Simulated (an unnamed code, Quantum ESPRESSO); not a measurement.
## RbCl: heat capacity C_V against temperature, fitted and tested on a withheld row

System: RbCl, 1 Rb and 1 Cl in the cell, space group Pm-3m. Cell as run: a = 3.783, b = 3.783, c = 3.783 Å, angles 90.0, 90.0, 90.0°, 2 atoms.

Method: DFT LDA, scalar-relativistic, plane waves, GBRV ultrasoft pseudopotentials (Quantum ESPRESSO 7.5). Settings shared by all rows: cutoff 40 Ry, 6×6×6 k-mesh, fixed occupations, 2×2×2 q-mesh, acoustic sum rule “simple”, DOS mesh 12×12×12. These are harmonic frequencies at zero temperature: anharmonic shifts and linewidths and thermal expansion are left out. The q mesh stands for a supercell only 7.6 Å across, so branches between the solved wavevectors are rough. The structure comes from a database and need not be the phase that is stable at ambient conditions.

Harmonic thermodynamic functions per atom, summed over the density of states scaled to three modes an atom; melting is ignored.

Computed values, one withheld:

| temperature (K) | heat capacity C_V (J/mol-atom/K) |
| --- | --- |
| 0 | 0.00 |
| 50 | 13.10 |
| 100 | 20.63 |
| 200 | ? |
| 300 | 24.39 |
| 400 | 24.63 |
| 500 | 24.74 |
| 600 | 24.80 |
| 700 | 24.84 |
| 800 | 24.86 |
| 900 | 24.88 |
| 1000 | 24.89 |

Q: What heat capacity C_V should the row at temperature = 200 K hold? Fit a suitable law to the other rows.

**Law.** At high temperature the harmonic heat capacity approaches 3R as C_V = 3R (1 − Θ²/20T² + b/T⁴), a parabola in 1/T², with Θ the second-moment Debye temperature. Only rows above 0.85 × 3R are used. In symbols, C_V = c0 + c1 w + c2 w², w = 10⁴/T², with heat capacity C_V in J/mol-atom/K.

**Fit.** Least squares on 8 rows gives c0 = 24.9402, c1 = -5.0137 and c2 = 0.56776.

| temperature (K) | w | computed | fit | computed − fit |
| --- | --- | --- | --- | --- |
| 300 | 0.11111 | 24.39 | 24.390 | 0.000 |
| 400 | 0.0625 | 24.63 | 24.629 | 0.001 |
| 500 | 0.04 | 24.74 | 24.741 | -0.001 |
| 600 | 0.027778 | 24.80 | 24.801 | -0.001 |
| 700 | 0.020408 | 24.84 | 24.838 | 0.002 |
| 800 | 0.015625 | 24.86 | 24.862 | -0.002 |
| 900 | 0.012346 | 24.88 | 24.878 | 0.002 |
| 1000 | 0.01 | 24.89 | 24.890 | 0.000 |

The intercept, 24.94, stands against 3R = 24.94 J/(mol K). From the linear term, Θ = √(−20 × 10⁴ c1 / c0) = 201 K.

**Prediction.** At temperature = 200 K, w = 0.25, so the law predicts 23.722 J/mol-atom/K. The computed value is 23.73 J/mol-atom/K, 0.008 above the prediction (under 0.1 % of it). The row lies beyond the fitted rows, so this is an extrapolation. The miss is 6 times the rms residual of the fit, 0.001.

Wall times in the study that this comes from, which may hold more runs than are used here (LDA, RbCl, 2 atoms, k-mesh 6×6×6, cutoff 40 Ry), on shared hosts:

| program | run | q-mesh | hardware | wall time |
| --- | --- | --- | --- | --- |
| Quantum ESPRESSO's pw.x | SCF | – | 4 MPI ranks of Arm Neoverse V1 | 3.2 s |
| Quantum ESPRESSO's ph.x | phonons by linear response | 2×2×2 | 4 MPI ranks of Arm Neoverse V1 | 2.5 min |
| Quantum ESPRESSO's matdyn.x | phonon density of states | 2×2×2 | 1 thread of Arm Neoverse V1 | 1.3 s |

Each time is that of one step. Some steps read the files of earlier runs, which need not all be listed here.

[Hosts, paths, dates, database ids (printed as entryN), source tags and the programs' standing remarks are cut or masked in the printed files.]
